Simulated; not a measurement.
# Changed inputs in constrained RPA: CrOCl (Pmmn)

What does U in CrOCl (Pmmn) depend on besides the window?

Method: constrained RPA on LDA, plane waves, PAW.

## Step 1: The starting structure

Symmetry: Pmmn, No. 59, orthorhombic system. Conventional cell: a = 3.190 Å, b = 3.867 Å, c = 7.952 Å, α = 90.00°, β = 90.00°, γ = 90.00°. Nearest to Cr lie 4 O at 1.98 to 2.03 Å and 2 Cl at 2.32 Å. Nearest to Cl lie 2 Cr at 2.32 Å. Nearest to O lie 4 Cr at 1.98 to 2.03 Å. Farther neighbours and most contacts between anions are not listed.

Structure file:

```cif
data_structure
_symmetry_space_group_name_H-M 'Pmmn:1'
_symmetry_Int_Tables_number 59
_cell_length_a 3.1901
_cell_length_b 3.8666
_cell_length_c 7.9525
_cell_angle_alpha 90.000
_cell_angle_beta 90.000
_cell_angle_gamma 90.000
_cell_volume 98.09
loop_
_atom_site_label
_atom_site_type_symbol
_atom_site_symmetry_multiplicity
_atom_site_Wyckoff_symbol
_atom_site_fract_x
_atom_site_fract_y
_atom_site_fract_z
_atom_site_occupancy
Cr1 Cr 2 a 0.00000 0.00000 0.10604 1
Cl1 Cl 2 b 0.00000 0.50000 0.68142 1
O1 O 2 b 0.50000 0.00000 0.94782 1
```

The cell and positions are those that the Materials Project relaxed with its own functionals (PBE, PBE+U or r2SCAN), kept fixed. The program's search for lower electronic states was switched off, so nothing shows that the state found is the lowest. The default PAW set here is soft_2. Its files were made with PBE.

## Step 2: Base: Cr t2g, bands v3 to c3, 6×4×2 mesh, medium accuracy

Constrained RPA screens the interaction with every transition except those inside the target bands, which a later many-body model would treat itself.

File input.yaml:

```yaml
crystal:
  lattice:
    - [0.0, 2.2557241, -2.2557241]
    - [-3.86656054, 0.0, 0.0]
    - [0.0, 5.6232387, 5.6232387]
  atoms:
    - { symbol: Cr, position: [0.0, 0.0, 0.10604032] }
    - { symbol: Cr, position: [0.5, 0.5, 0.89395968] }
    - { symbol: Cl, position: [0.0, 0.5, 0.68142194] }
    - { symbol: Cl, position: [0.5, 0.0, 0.31857806] }
    - { symbol: O, position: [0.5, 0.0, 0.9478179] }
    - { symbol: O, position: [0.0, 0.5, 0.0521821] }
kpoints:
  mp_grid: { grid: [12, 8, 4] }
hamiltonian:
  xc: lda
scf:
  occupations: { method: gaussian, width: 0.08 }
  n_extra_bands: 24
  max_iter: 150
  lower_state_search: "off"
output:
  crpa:
    kmesh: [6, 4, 2]
    target_bands: [v3, c3]
    projections: [{ species: Cr, l: d, shell: 3, orbitals: [dxz, dyz, dxy] }]
  local_orbitals:
    kmesh: [12, 8, 4]
    orbitals: [{ species: Cr, l: d, shell: 3, orbitals: [dxz, dyz, dxy] }]
    window: { bands: [v3, c3] }
    seedname: lo
```

The run is started by

```
dft run input.yaml --threads 4 --pin off --max-ram 14745MiB --backend cpu --events-out ev --progress --plain --runs-dir out
```

Numbers of over 12 decimals in the logs are rounded to 6 here.

Log:

```text
scf.n_extra_bands = 24 over 27 filled bands (N_el = 54.0): the run solves 51 bands
Engine: dft, aarch64-unknown-linux-gnu
Pseudopotentials: kind: paw
Pseudopotential: Cr, paw, valence charge 14, recommended cutoff 420 eV (normal), Cr.paw
Pseudopotential: Cl, paw, valence charge 7, recommended cutoff 420 eV (normal), Cl.paw
Pseudopotential: O, paw, valence charge 6, recommended cutoff 420 eV (normal), O.paw
Functional definition: SPW92
  exchange = slater_x
  correlation = pw_c
Crystal: 6 atoms, lattice volume = 98.091 Å³
Basis set: ecut = 420 eV, 1949 PW (Γ)
Bands: 51, of which v1, the nominal top of the filled ones, is band 27 counted from 1 (26 counted from 0)
Symmetry: 8 space group operations
Space group: Pmmn (ITA 59), of the structure as read, at distance tolerance 4.6e-5 Å
k-points: 105 of 384
Non-local potential: Cr, projectors of the file, l = 0: 3, l = 1: 2, l = 2: 3, l = 3: 1
Non-local potential: Cl, projectors of the file, l = 0: 2, l = 1: 2, l = 2: 2
Non-local potential: O, projectors of the file, l = 0: 2, l = 1: 2, l = 2: 1
PAW form: soft (Blöchl's): semilocal exchange-correlation on the pseudo side does not see the compensation charge
PAW frozen core: Cr, regenerated for the run's functional, and the local potential with it (the file was generated under x = pbe(κ = 0.804, μ = 0.219515), c = pbe(β = 0.066725))
PAW frozen core: Cl, regenerated for the run's functional, and the local potential with it (the file was generated under x = pbe(κ = 0.804, μ = 0.219515), c = pbe(β = 0.066725))
PAW frozen core: O, regenerated for the run's functional, and the local potential with it (the file was generated under x = pbe(κ = 0.804, μ = 0.219515), c = pbe(β = 0.066725))
PAW one-centre angular grid: Cr, 590 points (default); XC on 64 Gauss nodes
PAW one-centre angular grid: Cl, 110 points (default); XC on 64 Gauss nodes
PAW one-centre angular grid: O, 110 points (default); XC on 64 Gauss nodes
Initial density: superposition of atomic densities (neutral atoms: chi_scale 0, normalization atom), corrected by the library's trained network
Initial wavefunctions: pseudopotential atomic-orbital guess
Functional: x = slater, c = lda
SCF iter   1: F=—  HF=-9846.358392 eV  |F-HF|=—  |Δ(HF+E_count)|=         —  Δρ=1.14e-2  dr2=1.96e-1  ethr=1.77e-3  ⟨swp⟩=5.6  Hψ=22955  notcnv=0  defer=861
preconditioner: auto → LDOS  [metal: Δε(μ)=0.006 eV  Ē_g=15.020 eV  σ=0.080 eV  W_gap=0.04  n_scr=22 (ndim 8)  ℏωp=23.1 eV  f_vac=0.164  D(μ)=14.76/eV (n_scr^D=234)  β→1.0]
SCF iter   2: F=—  HF=-9846.339079 eV  |F-HF|=—  |Δ(HF+E_count)|=   1.93e-2  Δρ=1.37e-2  dr2=8.09e-2  ethr=3.63e-4  ⟨swp⟩=2.6  Hψ=9156  notcnv=0  defer=1785
[...]
cRPA screening: q 2/48
cRPA screening: q 3/48
cRPA screening: q 5/48 (q-point 4)
cRPA screening: q 7/48 (q-point 5)
cRPA screening: q 8/48 (q-point 6)
cRPA screening: q 9/48
cRPA screening: q 11/48 (q-point 10)
cRPA screening: q 13/48 (q-point 11)
cRPA screening: q 15/48 (q-point 12)
cRPA screening: q 17/48 (q-point 13)
cRPA screening: q 19/48 (q-point 14)
[...]
cRPA screening: q 43/48 (q-point 27)
cRPA screening: q 45/48 (q-point 28)
cRPA screening: q 47/48 (q-point 29)
cRPA screening: q 48/48 (q-point 30)
SCF converged after 10 iterations
Free energy (F): -9846.317262 eV
Harris-Foulkes:  -9846.317262 eV  (|F-HF|=4.67e-8)
Internal energy: -9846.267824 eV  (E = F + TS)
E sigma→0 (E₀):  -9846.292543 eV
Entropy (-TS):   -0.049438 eV (-8.240 meV/atom)
Fermi energy:    6.939330 eV
--- Per-component energies (eV) ---
  E_band       = -693.720152
  E_kinetic    = 1345.752934
  E_local      = -8288.345702  (includes V_loc(G=0)·N_el)
  E_nonlocal   = 326.795302
  E_hartree    = 3621.572285
  E_xc         = -628.319342
  E_vxc        = -777.436720  (∫ρ·V_xc dr)
  E_paw        = -3823.089404  (= ΣΔE_a)
  E_vpaw       = -543.640044  (= ΣTr[D̂ρ^β])
  E_aug_tail   = 0.005863  (compensation charges beyond the density's cutoff)
  E_ewald      = -2401.944836
  E_core_change = 1.305076  (= ΣΔE_core)
  E_smearing   = -0.049438  (= −TS)
  E_closure    = -0.000000  (closes the sum)
  Σ components = -9846.317262   (vs F -9846.317262, Δ=0.00e0)
--- Band table (eV; the first three rows and the last of 105) ---
  k-point 0: bands = [... 23 lower, 4.3127, 5.9606, 6.4465, 6.4975, 6.8913, 7.3064, 7.6242, 8.1299, ... 20 higher]
  k-point 1: bands = [... 23 lower, 4.2746, 5.9607, 6.4502, 6.5066, 6.8913, 7.2659, 7.6617, 8.0955, ... 20 higher]
  k-point 2: bands = [... 23 lower, 4.2306, 5.9607, 6.4534, 6.5154, 6.8912, 7.2318, 7.6927, 8.0704, ... 20 higher]
  k-point 104: bands = [... 23 lower, 3.5167, 6.7128, 6.7128, 6.9914, 6.9914, 7.2967, 7.2967, 8.7150, ... 20 higher]
--- cRPA (band scheme, projected local orbitals): target bands 25..30 (1-based), 6 Wannier function(s), 6×4×2 mesh, 60 bands' worth read of 65 solved, ecut_chi 136.0 eV, v(q+G=0) probe_charge, pair densities all_electron ---
  χ-basis size per q: N_G = 336..378
  window electrons = 6.0000, filled by tetrahedron_uncorrected; constrained ε̄⁻¹(q = 0, 0) head = 0.170459; min gauge Gram eig = 0.6363
  Kanamori averages over each shell's own Wannier functions (sites counted from 0, functions from 1):
  Each shell's averages of U are screened by what lies outside the whole window alone: parameters of one model of all the shells.
    Site 0, 3D, 3 of 5 d orbitals (Wannier functions 1, 2, 3; wannier90's mr 2, 3, 5):
      screened: U = 2.9149 eV, U' = 2.0259 eV, J = 0.4240 eV
      screened, to within: U = 9.7e-3 eV, U' = 9.7e-3 eV, J = 1.6e-3 eV
      bare: V = 16.8553 eV, V' = 15.6272 eV, J = 0.5954 eV
    Site 1, 3D, 3 of 5 d orbitals (Wannier functions 4, 5, 6; wannier90's mr 2, 3, 5):
      screened: U = 2.9149 eV, U' = 2.0259 eV, J = 0.4240 eV
      screened, to within: U = 9.7e-3 eV, U' = 9.7e-3 eV, J = 1.6e-3 eV
      bare: V = 16.8553 eV, V' = 15.6272 eV, J = 0.5954 eV
  Hermiticity witness max|P − P†| over intra, direct and exchange elements: 2.66e-14 eV (screened), 3.84e-17 eV (bare)
  Reality witness max|Im| over intra, direct and exchange elements: 1.40e-8 eV (screened), 4.08e-12 eV (bare)
```

Run time: 6.6 min. Hardware: 4 threads of Arm Neoverse V1, shared host; peak memory 0.7 GiB.

The column dr2 measures how far the density is from self-consistency, as an energy; F and HF (Harris–Foulkes) agree once it is small.

This step gave:

```yaml
u: 2.915 eV
u_prime_inter_orbital: 2.026 eV
j: 0.4240 eV
bare_v: 16.86 eV
bare_j: 0.5954 eV
stated_bound_on_u: 0.009653 eV
u_over_bare_v: 0.1729
electrons_in_the_window: 6.000
head_of_the_constrained_inverse_dielectric_matrix: 0.1705
least_eigenvalue_of_the_projection_s_overlap: 0.6363
target_functions: 6
bands_in_the_sums: 60
r_m_s_miss_of_the_model_bands: 0.001729 eV
width_of_the_target_bands: 1.732 eV
weight_of_the_projected_orbitals_in_the_window: 0.8585
```

On the Cr t2g shell, screening brings the on-site interaction from 16.9 eV down to U = 2.91 eV.

## Step 3: Changed: 4×4×2 mesh

input.yaml, as its differences from that of step 2:

```diff
@@ -23,9 +23,4 @@
   crpa:
-    kmesh: [6, 4, 2]
+    kmesh: [4, 4, 2]
     target_bands: [v3, c3]
     projections: [{ species: Cr, l: d, shell: 3, orbitals: [dxz, dyz, dxy] }]
-  local_orbitals:
-    kmesh: [12, 8, 4]
-    orbitals: [{ species: Cr, l: d, shell: 3, orbitals: [dxz, dyz, dxy] }]
-    window: { bands: [v3, c3] }
-    seedname: lo
```

Log:

```text
[...]
Crystal: 6 atoms, lattice volume = 98.091 Å³
Basis set: ecut = 420 eV, 1949 PW (Γ)
Bands: 51, of which v1, the nominal top of the filled ones, is band 27 counted from 1 (26 counted from 0)
Symmetry: 8 space group operations
[...]
k-points: 105 of 384
[...]
SCF iter   1: F=—  HF=-9846.358392 eV  |F-HF|=—  |Δ(HF+E_count)|=         —  Δρ=1.14e-2  dr2=1.96e-1  ethr=1.77e-3  ⟨swp⟩=5.6  Hψ=22955  notcnv=0  defer=861
[...]
SCF iter  10: F=-9846.317262 eV  HF=-9846.317262 eV  |F-HF|=4.67e-8  |Δ(HF+E_count)|=   6.30e-8  Δρ=7.56e-6  dr2=5.41e-8  ethr=1.85e-10  ⟨swp⟩=9.5  Hψ=25345  notcnv=0
SCF 1 converged in 10 iterations: F = -9846.317262 eV  dr2 = 5.41e-8
[...]
NSCF: frozen V_eff on 18 k-points
[...]
cRPA screening: q 1/32
cRPA screening: q 2/32
cRPA screening: q 3/32
cRPA screening: q 5/32 (q-point 4)
cRPA screening: q 7/32 (q-point 5)
[...]
--- Band table (eV; the first three rows and the last of 105) ---
  k-point 0: bands = [... 23 lower, 4.3127, 5.9606, 6.4465, 6.4975, 6.8913, 7.3064, 7.6242, 8.1299, ... 20 higher]
  k-point 1: bands = [... 23 lower, 4.2746, 5.9607, 6.4502, 6.5066, 6.8913, 7.2659, 7.6617, 8.0955, ... 20 higher]
  k-point 2: bands = [... 23 lower, 4.2306, 5.9607, 6.4534, 6.5154, 6.8912, 7.2318, 7.6927, 8.0704, ... 20 higher]
  k-point 104: bands = [... 23 lower, 3.5167, 6.7128, 6.7128, 6.9914, 6.9914, 7.2967, 7.2967, 8.7150, ... 20 higher]
[...]
χ-basis size per q: N_G = 336..378
[...]
Site 0, 3D, 3 of 5 d orbitals (Wannier functions 1, 2, 3; wannier90's mr 2, 3, 5):
      screened: U = 2.9415 eV, U' = 2.0536 eV, J = 0.4234 eV
      screened, to within: U = 9.6e-3 eV, U' = 9.6e-3 eV, J = 1.6e-3 eV
      bare: V = 16.8657 eV, V' = 15.6380 eV, J = 0.5950 eV
    Site 1, 3D, 3 of 5 d orbitals (Wannier functions 4, 5, 6; wannier90's mr 2, 3, 5):
      screened: U = 2.9415 eV, U' = 2.0536 eV, J = 0.4234 eV
      screened, to within: U = 9.6e-3 eV, U' = 9.6e-3 eV, J = 1.6e-3 eV
      bare: V = 16.8657 eV, V' = 15.6380 eV, J = 0.5950 eV
[...]
[key lines of the parts left out:]
SCF converged after 10 iterations
Free energy (F): -9846.317262 eV
Fermi energy:    6.939330 eV
```

Run time: 3.3 min. Hardware: 4 threads; peak memory 0.7 GiB; 13 min of CPU time.

This step gave:

| Quantity | Value |
| --- | --- |
| U | 2.942 eV |
| U prime (inter-orbital) | 2.054 eV |
| J | 0.4234 eV |
| bare V | 16.87 eV |
| bare J | 0.5950 eV |
| stated bound on U | 0.009544 eV |
| U over bare V | 0.1744 |
| electrons in the window | 6.000 |
| head of the constrained inverse dielectric matrix | 0.1750 |
| least eigenvalue of the projection's overlap | 0.6326 |
| target functions | 6 |
| bands in the sums | 60 |
| width of the target bands | 1.732 eV |
| weight of the projected orbitals in the window | 0.8585 |

On the Cr t2g shell, screening brings the on-site interaction from 16.9 eV down to U = 2.94 eV.

## Step 4: Changed: 2×2×2 mesh

input.yaml, as its differences from that of step 3:

```diff
@@ -23,3 +23,3 @@
   crpa:
-    kmesh: [4, 4, 2]
+    kmesh: [2, 2, 2]
     target_bands: [v3, c3]
```

Log:

```text
[...]
Crystal: 6 atoms, lattice volume = 98.091 Å³
Basis set: ecut = 420 eV, 1949 PW (Γ)
Bands: 51, of which v1, the nominal top of the filled ones, is band 27 counted from 1 (26 counted from 0)
Symmetry: 8 space group operations
[...]
k-points: 105 of 384
[...]
screened: U = 3.2410 eV, U' = 2.3098 eV, J = 0.4395 eV
      screened, to within: U = 6.3e-3 eV, U' = 6.3e-3 eV, J = 8.0e-4 eV
      bare: V = 17.4294 eV, V' = 16.1527 eV, J = 0.6083 eV
    Site 1, 3D, 3 of 5 d orbitals (Wannier functions 4, 5, 6; wannier90's mr 2, 3, 5):
      screened: U = 3.2410 eV, U' = 2.3098 eV, J = 0.4395 eV
      screened, to within: U = 6.3e-3 eV, U' = 6.3e-3 eV, J = 8.0e-4 eV
      bare: V = 17.4294 eV, V' = 16.1527 eV, J = 0.6083 eV
[...]
[key lines of the parts left out:]
SCF converged after 10 iterations
Free energy (F): -9846.317262 eV
Fermi energy:    6.939330 eV
```

Wall time 45 s (4 threads); peak memory 0.7 GiB; 2.9 min of CPU time.

This step gave:

```
U                                                 : 3.241 eV
U prime (inter-orbital)                           : 2.310 eV
J                                                 : 0.4395 eV
bare V                                            : 17.43 eV
bare J                                            : 0.6083 eV
stated bound on U                                 : 0.006279 eV
U over bare V                                     : 0.1859
electrons in the window                           : 6.000
head of the constrained inverse dielectric matrix : 0.1646
least eigenvalue of the projection's overlap      : 0.6830
target functions                                  : 6
bands in the sums                                 : 60
width of the target bands                         : 1.732 eV
weight of the projected orbitals in the window    : 0.8585
```

On the Cr t2g shell, screening brings the on-site interaction from 17.4 eV down to U = 3.24 eV.

## Step 5: Changed: accuracy high

input.yaml, as its differences from that of step 4:

```diff
@@ -23,4 +23,5 @@
   crpa:
-    kmesh: [2, 2, 2]
+    kmesh: [6, 4, 2]
     target_bands: [v3, c3]
     projections: [{ species: Cr, l: d, shell: 3, orbitals: [dxz, dyz, dxy] }]
+    accuracy: high
```

Log:

```text
[...]
Crystal: 6 atoms, lattice volume = 98.091 Å³
Basis set: ecut = 420 eV, 1949 PW (Γ)
Bands: 51, of which v1, the nominal top of the filled ones, is band 27 counted from 1 (26 counted from 0)
Symmetry: 8 space group operations
[...]
k-points: 105 of 384
[...]
screened: U = 2.9163 eV, U' = 2.0269 eV, J = 0.4244 eV
      screened, to within: U = 2.9e-4 eV, U' = 2.9e-4 eV, J = 4.9e-5 eV
      bare: V = 16.8553 eV, V' = 15.6272 eV, J = 0.5954 eV
    Site 1, 3D, 3 of 5 d orbitals (Wannier functions 4, 5, 6; wannier90's mr 2, 3, 5):
      screened: U = 2.9163 eV, U' = 2.0269 eV, J = 0.4244 eV
      screened, to within: U = 2.9e-4 eV, U' = 2.9e-4 eV, J = 4.9e-5 eV
      bare: V = 16.8553 eV, V' = 15.6272 eV, J = 0.5954 eV
[...]
[key lines of the parts left out:]
SCF converged after 10 iterations
Free energy (F): -9846.317262 eV
Fermi energy:    6.939330 eV
```

Wall time 11 min (4 threads); peak memory 0.76 GiB.

This step gave:

```yaml
u: 2.916 eV
u_prime_inter_orbital: 2.027 eV
j: 0.4244 eV
bare_v: 16.86 eV
bare_j: 0.5954 eV
stated_bound_on_u: 2.87e-4 eV
u_over_bare_v: 0.1730
electrons_in_the_window: 6.000
head_of_the_constrained_inverse_dielectric_matrix: 0.1705
least_eigenvalue_of_the_projection_s_overlap: 0.6363
target_functions: 6
bands_in_the_sums: 60
width_of_the_target_bands: 1.732 eV
weight_of_the_projected_orbitals_in_the_window: 0.8585
```

On the Cr t2g shell, screening brings the on-site interaction from 16.9 eV down to U = 2.92 eV.

## Step 6: Changed: sums over states

input.yaml, as its differences from that of step 5:

```diff
@@ -26,2 +26,4 @@
     projections: [{ species: Cr, l: d, shell: 3, orbitals: [dxz, dyz, dxy] }]
-    accuracy: high
+    accuracy: sum_over_states
+    n_empty_bands: 54
+    ecut_chi: 70
```

Log:

```text
[...]
Crystal: 6 atoms, lattice volume = 98.091 Å³
Basis set: ecut = 420 eV, 1949 PW (Γ)
Bands: 51, of which v1, the nominal top of the filled ones, is band 27 counted from 1 (26 counted from 0)
Symmetry: 8 space group operations
[...]
k-points: 105 of 384
[...]
Site 0, 3D, 3 of 5 d orbitals (Wannier functions 1, 2, 3; wannier90's mr 2, 3, 5):
      screened: U = 3.1137 eV, U' = 2.0858 eV, J = 0.4927 eV
      bare: V = 16.8553 eV, V' = 15.6272 eV, J = 0.5954 eV
    Site 1, 3D, 3 of 5 d orbitals (Wannier functions 4, 5, 6; wannier90's mr 2, 3, 5):
      screened: U = 3.1137 eV, U' = 2.0858 eV, J = 0.4927 eV
      bare: V = 16.8553 eV, V' = 15.6272 eV, J = 0.5954 eV
[...]
[key lines of the parts left out:]
SCF converged after 10 iterations
Free energy (F): -9846.317262 eV
Fermi energy:    6.939330 eV
```

Elapsed: 34 s, on 4 threads; peak memory 0.7 GiB.

This variant gives U = 3.11 eV against 2.91 eV. It is a finite sum over empty states with no bound on its error and stays out of the table below.

## Step 7: Changed: more bands than orbitals

input.yaml, as its differences from that of step 6:

```diff
@@ -24,6 +24,3 @@
     kmesh: [6, 4, 2]
-    target_bands: [v3, c3]
+    target_bands: [v3, c4]
     projections: [{ species: Cr, l: d, shell: 3, orbitals: [dxz, dyz, dxy] }]
-    accuracy: sum_over_states
-    n_empty_bands: 54
-    ecut_chi: 70
```

Log:

```text
Error: invalid value for `output.crpa.projections`: 6 orbital(s) selected but the target window spans 7 band(s); name one orbital per band of it
```

Wall time 0.1 s (4 threads); peak memory 0.087 GiB.

The program refused the input before any cycle.

The program's message: “Error: invalid value for `output.crpa.projections`: 6 orbital(s) selected but the target window spans 7 band(s); name one orbital per band of it”

The fault put into this input: more bands than orbitals.

## Step 8: Changed: potentials

input.yaml, as its differences from that of step 7:

```diff
@@ -16,2 +16,3 @@
   xc: lda
+  pseudopotentials: { kind: paw, source: dft }
 scf:
@@ -24,3 +25,3 @@
     kmesh: [6, 4, 2]
-    target_bands: [v3, c4]
+    target_bands: [v3, c3]
     projections: [{ species: Cr, l: d, shell: 3, orbitals: [dxz, dyz, dxy] }]
```

Log:

```text
[...]
Crystal: 6 atoms, lattice volume = 98.091 Å³
Basis set: ecut = 930 eV, 6315 PW (Γ)
Bands: 51, of which v1, the nominal top of the filled ones, is band 27 counted from 1 (26 counted from 0)
Symmetry: 8 space group operations
[...]
k-points: 105 of 384
[...]
screened: U = 2.9140 eV, U' = 2.0278 eV, J = 0.4224 eV
      screened, to within: U = 9.4e-3 eV, U' = 9.4e-3 eV, J = 1.5e-3 eV
      bare: V = 16.8498 eV, V' = 15.6231 eV, J = 0.5946 eV
    Site 1, 3D, 3 of 5 d orbitals (Wannier functions 4, 5, 6; wannier90's mr 2, 3, 5):
      screened: U = 2.9140 eV, U' = 2.0278 eV, J = 0.4224 eV
      screened, to within: U = 9.4e-3 eV, U' = 9.4e-3 eV, J = 1.5e-3 eV
      bare: V = 16.8498 eV, V' = 15.6231 eV, J = 0.5946 eV
[...]
[key lines of the parts left out:]
SCF converged after 12 iterations
Free energy (F): -9846.204570 eV
Fermi energy:    6.941930 eV
```

Elapsed: 22 min, on 4 threads; peak memory 1.5 GiB.

Numbers from this step:

```
U                                                 : 2.914 eV
U prime (inter-orbital)                           : 2.028 eV
J                                                 : 0.4224 eV
bare V                                            : 16.85 eV
bare J                                            : 0.5946 eV
stated bound on U                                 : 0.009308 eV
U over bare V                                     : 0.1729
electrons in the window                           : 6.000
head of the constrained inverse dielectric matrix : 0.1704
least eigenvalue of the projection's overlap      : 0.6352
target functions                                  : 6
bands in the sums                                 : 60
width of the target bands                         : 1.734 eV
weight of the projected orbitals in the window    : 0.8582
```

On the Cr t2g shell, screening brings the on-site interaction from 16.8 eV down to U = 2.91 eV.

(Part 1 of 2 ends here.)

[Paths, hosts, dates, memory and timing lines, banners, echoed tables and standing remarks are left out of the program output.]

[Logs are printed without paths, hosts, clocks, repeated set-up lines and the standing remarks that a program may print on its own settings, such as how far it seeks lower states.]

[Runs of the session that timed out or met a known fault of the program may be left out.]

[Hosts, paths, dates, database ids (printed as entryN), source tags and the programs' standing remarks are cut or masked in the printed files.]
